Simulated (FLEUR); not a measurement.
# EuO: orders along a scan of the ratio c/a, part 2 of 2

How does the ratio c/a change the magnetic state of EuO?

FLEUR MaX-R8.1; PBE with U = 6 eV on Eu f; all-electron FLAPW, Dirac cores, scalar-relativistic bands.

So far, largest spin moment in the muffin-tin sphere (μB): step 2 (factor 1, start ferro +) 6.94; step 3 (factor 1, start antiferro q=(0,0,1/2) +-) 6.92.

### Step 4. Factor 1.1, start ferro +

The farthest finished point is shown in full.

The k list default-1 (kpts.xml, not shown) is a Γ-centred 8×8×8 mesh.

inp.xml

```
<?xml version="1.0" encoding="UTF-8" standalone="no"?>
<fleurInput fleurInputVersion="0.39">
   <comment>
      EuO
   </comment>
   <calculationSetup>
      <cutoffs Kmax="3.9" Gmax="11.7" GmaxXC="11.7" numbands="0"/>
      <scfLoop itmax="110" minDistance="0.0001" maxIterBroyd="15" imix="Anderson" alpha="0.05" precondParam="0.0" spinf="2.0" sdNocoIR="T"/>
      <coreElectrons ctail="T" frcor="F" kcrel="0" coretail_lmax="0"/>
      <xcFunctional name="pbe" relativisticCorrections="F"/>
      <magnetism jspins="2"/>
      <soc l_soc="F" theta="0.0" phi="0.0" spav="F"/>
      <expertModes spex="0" secvar="F"/>
      <geometryOptimization l_f="F" forcealpha="1.0" forcemix="BFGS" epsdisp="0.00001" epsforce="0.00001"/>
      <ldaU l_linMix="F" mixParam="0.05" spinf="1.0"/>
   </calculationSetup>
   <cell>
      <bzIntegration valenceElectrons="23.0" mode="hist" fermiSmearingEnergy="0.00183747">
         <kPointListSelection listName="default-1"/>
         <xi:include xmlns:xi="http://www.w3.org/2001/XInclude" href="kpts.xml"> </xi:include>
      </bzIntegration>
      <xi:include xmlns:xi="http://www.w3.org/2001/XInclude" href="sym.xml"> </xi:include>
      <bulkLattice scale="1.0">
         <bravaisMatrix>
            <row-1>    0.0000000000000000     4.6340962079262065     5.3463092167814663</row-1>
            <row-2>    4.6340962079262065     0.0000000000000000     5.3463092167814663</row-2>
            <row-3>    4.6340962079262065     4.6340962079262065     0.0000000000000000</row-3>
         </bravaisMatrix>
      </bulkLattice>
   </cell>
   <atomSpecies>
      <species name="Europium (7.000" element="Eu" atomicNumber="63">
         <mtSphere radius="2.72" gridPoints="899" logIncrement="0.015"/>
         <atomicCutoffs lmax="10" lnonsphr="8"/>
         <electronConfig flipSpins="F">
            <coreConfig>(1s1/2) (2s1/2) (2p1/2) (2p3/2) (3s1/2) (3p1/2) (3p3/2) (4s1/2) (3d3/2) (3d5/2) (4p1/2) (4p3/2) (4d3/2) (4d5/2)</coreConfig>
            <valenceConfig>(5s1/2) (5p1/2) (5p3/2) (6s1/2) (4f5/2) (4f7/2)</valenceConfig>
            <stateOccupation state="(4f5/2)" spinUp="3.0" spinDown="0.0"/>
            <stateOccupation state="(4f7/2)" spinUp="4.0" spinDown="0.0"/>
         </electronConfig>
         <energyParameters s="6" p="6" d="5" f="4"/>
         <ldaU l="3" U="6.0" J="0.0" l_amf="F"/>
         <lo type="SCLO" l="0" n="5" eDeriv="0"/>
         <lo type="SCLO" l="1" n="5" eDeriv="0"/>
      </species>
      <species name="Oxygen (O)" element="O" atomicNumber="8">
         <mtSphere radius="1.54" gridPoints="509" logIncrement="0.021"/>
         <atomicCutoffs lmax="6" lnonsphr="4"/>
         <electronConfig flipSpins="F">
            <coreConfig>(1s1/2)</coreConfig>
            <valenceConfig>(2s1/2) (2p1/2) (2p3/2)</valenceConfig>
            <stateOccupation state="(2p1/2)" spinUp="0.666667" spinDown="0.666667"/>
            <stateOccupation state="(2p3/2)" spinUp="1.333333" spinDown="1.333333"/>
         </electronConfig>
         <energyParameters s="2" p="2" d="3" f="4"/>
      </species>
   </atomSpecies>
   <atomGroups>
      <atomGroup species="Europium (7.000">
         <relPos label="                   1">.0000000000 .0000000000 .0000000000</relPos>
         <force calculate="T" relaxXYZ="TTT"/>
      </atomGroup>
      <atomGroup species="Oxygen (O)">
         <relPos label="                   2">1.000/2.000 1.000/2.000 1.000/2.000</relPos>
         <force calculate="T" relaxXYZ="TTT"/>
      </atomGroup>
   </atomGroups>
   <output dos="F" band="F" slice="F">
      <bandDOS minEnergy="-.5*Htr" maxEnergy="0.5*Htr" sigma="0.015" storeEVData="T"/>
      <plotting iplot="0" polar="F">
         <plot TwoD="T" vec1="  1.0  0.0  0.0" vec2="  0.0  1.0  0.0" vec3="  0.0  0.0  1.0" zero="  0.0  0.0  0.0" file="plot"/>
      </plotting>
      <moessbauerParams electricFieldGradient="F" isomerShift="F" coreHyperfine="F" valenceHyperfine="F"/>
   </output>
</fleurInput>
```

crystal.txt

```
EuO
&input film=F cartesian=F /
0.00000000000  2.45225810640  2.82914500000
2.45225810640  0.00000000000  2.82914500000
2.45225810640  2.45225810640  0.00000000000
1.8897261246
1.0 1.0 1.0

2
63 0.00000000000  0.00000000000  0.00000000000 : 7.000
8 0.50000000000  0.50000000000  0.50000000000

&kpt div1=8 div2=8 div3=8 gamma=T /
```

Launch:

```bash
$ OMP_NUM_THREADS=1 inpgen -f crystal.txt > inpgen.log  # inp.xml is then edited as shown
$ OMP_NUM_THREADS=1 mpirun -n 8 fleur_MPI > fleur.log
```

What it wrote:

```text
[banner, memory and clock lines left out]
Welcome to FLEUR        (www.flapw.de)
      MaX-Release 8.1          (www.max-centre.eu)

 ========== k-point set info ==========
 Selected k-point list: default-1
 k-point list type: mesh
 0 x 0 x 0
 Number of k points: 64

 [... set-up left out ...]
 Iteration:     1   Distance:      20.46164807 me/bohr^3
 Iteration:     2   Distance:      16.91387534 me/bohr^3
 Iteration:     3   Distance:       6.73939337 me/bohr^3
 Iteration:     4   Distance:       6.12793466 me/bohr^3
 Iteration:     5   Distance:       4.35019201 me/bohr^3
[...]
[... left out ...]
            <freeEnergy value="-10927.8343715592"/>
            <extrapolationTo0K value="-10927.8343590427"/>
         </totalEnergy>
         [... left out ...]
         <ldaUDensityMatrixConvergence>
            <distance spin="1" distance="0.000001"/>
            <distance spin="2" distance="0.000000"/>
         </ldaUDensityMatrixConvergence>
         <densityConvergence units="me/bohr^3">
            <chargeDensity spin="1" distance="0.0000593418"/>
            <chargeDensity spin="2" distance="0.0000439352"/>
            <overallChargeDensity distance="0.0000718861"/>
            <spinDensity distance="0.0000757356"/>
         </densityConvergence>
      </iteration>
```

It took 21 s on 8 MPI ranks of Arm Neoverse N1, shared host; peak memory 0.42 GiB.

Spin moment in the muffin-tin sphere by atom:

```csv
atom,spin moment in the muffin-tin sphere (μB)
Eu1,6.93
O2,-0.09
```

Numbers from this step:

- free energy: -297361.5219 eV
- program's band gap on this mesh (in a metal only a level spacing): 0.01201 eV
- magnetization: 7 μB
- final state: ferromagnetic, with opposed induced moments

After 18 cycles the largest moment stands at 6.93 μB.

### Step 5. Factor 1.1, start antiferro q=(0,0,1/2) +-

The k list default-1 (kpts.xml, not shown) is a Γ-centred 8×8×4 mesh.

inp.xml: that of step 4 with these lines changed.

```diff
@@ -17,3 +17,3 @@
    <cell>
-      <bzIntegration valenceElectrons="23.0" mode="hist" fermiSmearingEnergy="0.00183747">
+      <bzIntegration valenceElectrons="46.0" mode="hist" fermiSmearingEnergy="0.00183747">
          <kPointListSelection listName="default-1"/>
@@ -26,3 +26,3 @@
             <row-2>    4.6340962079262065     0.0000000000000000     5.3463092167814663</row-2>
-            <row-3>    4.6340962079262065     4.6340962079262065     0.0000000000000000</row-3>
+            <row-3>    9.2681924158524129     9.2681924158524129     0.0000000000000000</row-3>
          </bravaisMatrix>
@@ -39,2 +39,16 @@
             <stateOccupation state="(4f7/2)" spinUp="4.0" spinDown="0.0"/>
+         </electronConfig>
+         <energyParameters s="6" p="6" d="5" f="4"/>
+         <ldaU l="3" U="6.0" J="0.0" l_amf="F"/>
+         <lo type="SCLO" l="0" n="5" eDeriv="0"/>
+         <lo type="SCLO" l="1" n="5" eDeriv="0"/>
+      </species>
+      <species name="Europium (-7.000" element="Eu" atomicNumber="63">
+         <mtSphere radius="2.72" gridPoints="899" logIncrement="0.015"/>
+         <atomicCutoffs lmax="10" lnonsphr="8"/>
+         <electronConfig flipSpins="F">
+            <coreConfig>(1s1/2) (2s1/2) (2p1/2) (2p3/2) (3s1/2) (3p1/2) (3p3/2) (4s1/2) (3d3/2) (3d5/2) (4p1/2) (4p3/2) (4d3/2) (4d5/2)</coreConfig>
+            <valenceConfig>(5s1/2) (5p1/2) (5p3/2) (6s1/2) (4f5/2) (4f7/2)</valenceConfig>
+            <stateOccupation state="(4f5/2)" spinUp="0.0" spinDown="3.0"/>
+            <stateOccupation state="(4f7/2)" spinUp="0.0" spinDown="4.0"/>
          </electronConfig>
@@ -62,4 +76,9 @@
       </atomGroup>
+      <atomGroup species="Europium (-7.000">
+         <relPos label="                   2">.0000000000 .0000000000 1.000/2.000</relPos>
+         <force calculate="T" relaxXYZ="TTT"/>
+      </atomGroup>
       <atomGroup species="Oxygen (O)">
-         <relPos label="                   2">1.000/2.000 1.000/2.000 1.000/2.000</relPos>
+         <relPos label="                   3">1.000/2.000 1.000/2.000 1.000/4.000</relPos>
+         <relPos label="                   4">1.000/2.000 1.000/2.000 -1.000/4.000</relPos>
          <force calculate="T" relaxXYZ="TTT"/>
```

crystal.txt

```
EuO
&input film=F cartesian=F /
0.00000000000  2.45225810640  2.82914500000
2.45225810640  0.00000000000  2.82914500000
4.90451621280  4.90451621280  0.00000000000
1.8897261246
1.0 1.0 1.0

4
63 0.00000000000  0.00000000000  0.00000000000 : 7.000
63 0.00000000000  0.00000000000  0.50000000000 : -7.000
8 0.50000000000  0.50000000000  0.25000000000
8 0.50000000000  0.50000000000  0.75000000000

&kpt div1=8 div2=8 div3=4 gamma=T /
```

What it wrote:

```text
[banner, memory and clock lines left out]
Welcome to FLEUR        (www.flapw.de)
      MaX-Release 8.1          (www.max-centre.eu)

 ========== k-point set info ==========
 Selected k-point list: default-1
 k-point list type: mesh
 0 x 0 x 0
 Number of k points: 80

 [... set-up left out ...]
 Iteration:     1   Distance:      20.40524185 me/bohr^3
 Iteration:     2   Distance:      16.89807217 me/bohr^3
 Iteration:     3   Distance:       6.77210288 me/bohr^3
 Iteration:     4   Distance:       5.94450148 me/bohr^3
 Iteration:     5   Distance:       4.99912052 me/bohr^3
[...]
[... left out ...]
            <freeEnergy value="-21855.6671358450"/>
            <extrapolationTo0K value="-21855.6671350421"/>
         </totalEnergy>
         [... left out ...]
         <ldaUDensityMatrixConvergence>
            <distance spin="1" distance="0.000001"/>
            <distance spin="2" distance="0.000001"/>
         </ldaUDensityMatrixConvergence>
         <densityConvergence units="me/bohr^3">
            <chargeDensity spin="1" distance="0.0000176479"/>
            <chargeDensity spin="2" distance="0.0000177418"/>
            <overallChargeDensity distance="0.0000275642"/>
            <spinDensity distance="0.0000221957"/>
         </densityConvergence>
      </iteration>
```

It took 88 s on 8 MPI ranks; peak memory 0.69 GiB; 12 min of CPU time.

Read from the output:

```yaml
free_energy: -594723.0001 eV
program_s_band_gap_on_this_mesh_in_a_metal_only_a_level_spacing: 0.6211 eV
magnetization: 0 μB
final_state: antiferromagnetic
largest_moment: 6.916 μB
```

After 19 cycles the largest moment stands at 6.92 μB.

### Step 6. All points

In all 18 runs were made at the factors 0.9, 0.93, 0.96, 0.98, 1, 1.02, 1.04, 1.07 and 1.1, of which 18 converged. The tables hold the factors at which the parallel start converged, and CPU times count converged runs alone. Differences are of free energies.

Final states:

```csv
factor on c at fixed volume,ferro +,"antiferro q=(0,0,1/2) +-",CPU time (s)
0.9,"ferromagnetic, with opposed induced moments",antiferromagnetic,845.8
0.93,"ferromagnetic, with opposed induced moments",antiferromagnetic,863.7
0.96,"ferromagnetic, with opposed induced moments",antiferromagnetic,824
0.98,"ferromagnetic, with opposed induced moments",antiferromagnetic,848.7
1,"ferromagnetic, with opposed induced moments",antiferromagnetic,795.6
1.02,"ferromagnetic, with opposed induced moments",antiferromagnetic,849.3
1.04,"ferromagnetic, with opposed induced moments",antiferromagnetic,843.4
1.07,"ferromagnetic, with opposed induced moments",antiferromagnetic,840.2
1.1,"ferromagnetic, with opposed induced moments",antiferromagnetic,869.7
```

Energy over the lowest point, ferro + against factor on c at fixed volume:

```csv
factor on c at fixed volume,"energy over the lowest point, ferro + (meV a primitive cell)"
0.9000,345
0.9300,148
0.9600,41.5
0.9800,6.93
1.0000,0
1.0200,4.88
1.0400,32.3
1.0700,101
1.1000,198
```

Largest sphere moment against factor on c at fixed volume:

```csv
factor on c at fixed volume,ferro + (μB),"antiferro q=(0,0,1/2) +- (μB)"
0.9000,6.93,6.91
0.9300,6.93,6.92
0.9600,6.94,6.92
0.9800,6.94,6.92
1.0000,6.94,6.92
1.0200,6.94,6.92
1.0400,6.94,6.92
1.0700,6.94,6.92
1.1000,6.93,6.92
```

The net moment, ferro + stays at 7.00 μB a primitive cell for factor on c at fixed volume from 0.9 to 1.1.

The energy less that of the parallel start, antiferro q=(0,0,1/2) +- by factor on c at fixed volume:

```csv
factor on c at fixed volume,"energy less that of the parallel start, antiferro q=(0,0,1/2) +- (meV a seeded atom)"
0.9000,24.0
0.9300,21.0
0.9600,19.2
0.9800,18.5
1.0000,18.3
1.0200,18.5
1.0400,19.0
1.0700,20.2
1.1000,21.9
```

### Step 7. Results

| Property | Result |
| --- | --- |
| largest moment, parallel start | 6.93 μB at 0.9, 6.93 μB at 1.1 |
| net moment, parallel start | 7.00 to 7 μB a primitive cell |
| start antiferro q=(0,0,1/2) +- less the parallel start | +24.0 meV at 0.9, +21.9 meV at 1.1, a seeded atom |

The largest moment of the parallel start goes from 6.93 μB at 0.9 to 6.93 μB at 1.1. Its energy is least at 1 of the points run. The start antiferro q=(0,0,1/2) +- lies over the parallel start at every point where both finished. The opposed order is one of several, taken for its small cell; another can lie lower, so the scan does not name the ground state. Atoms were not relaxed at any point. The f shell is half filled, so the spin-only picture is fair.

[Logs and program files are shortened in this print: banners, set-up blocks, solver, clock and traceback lines can be left out without a mark of their own.]

[Logs are printed without paths, hosts, clocks, repeated set-up lines and the standing remarks that a program may print on its own settings, such as how far it seeks lower states.]

[Hosts, paths, dates, database ids (printed as entryN), source tags and the programs' standing remarks are cut or masked in the printed files.]

[Where a cell is said to come from a database of computed structures, the database is the Materials Project.]
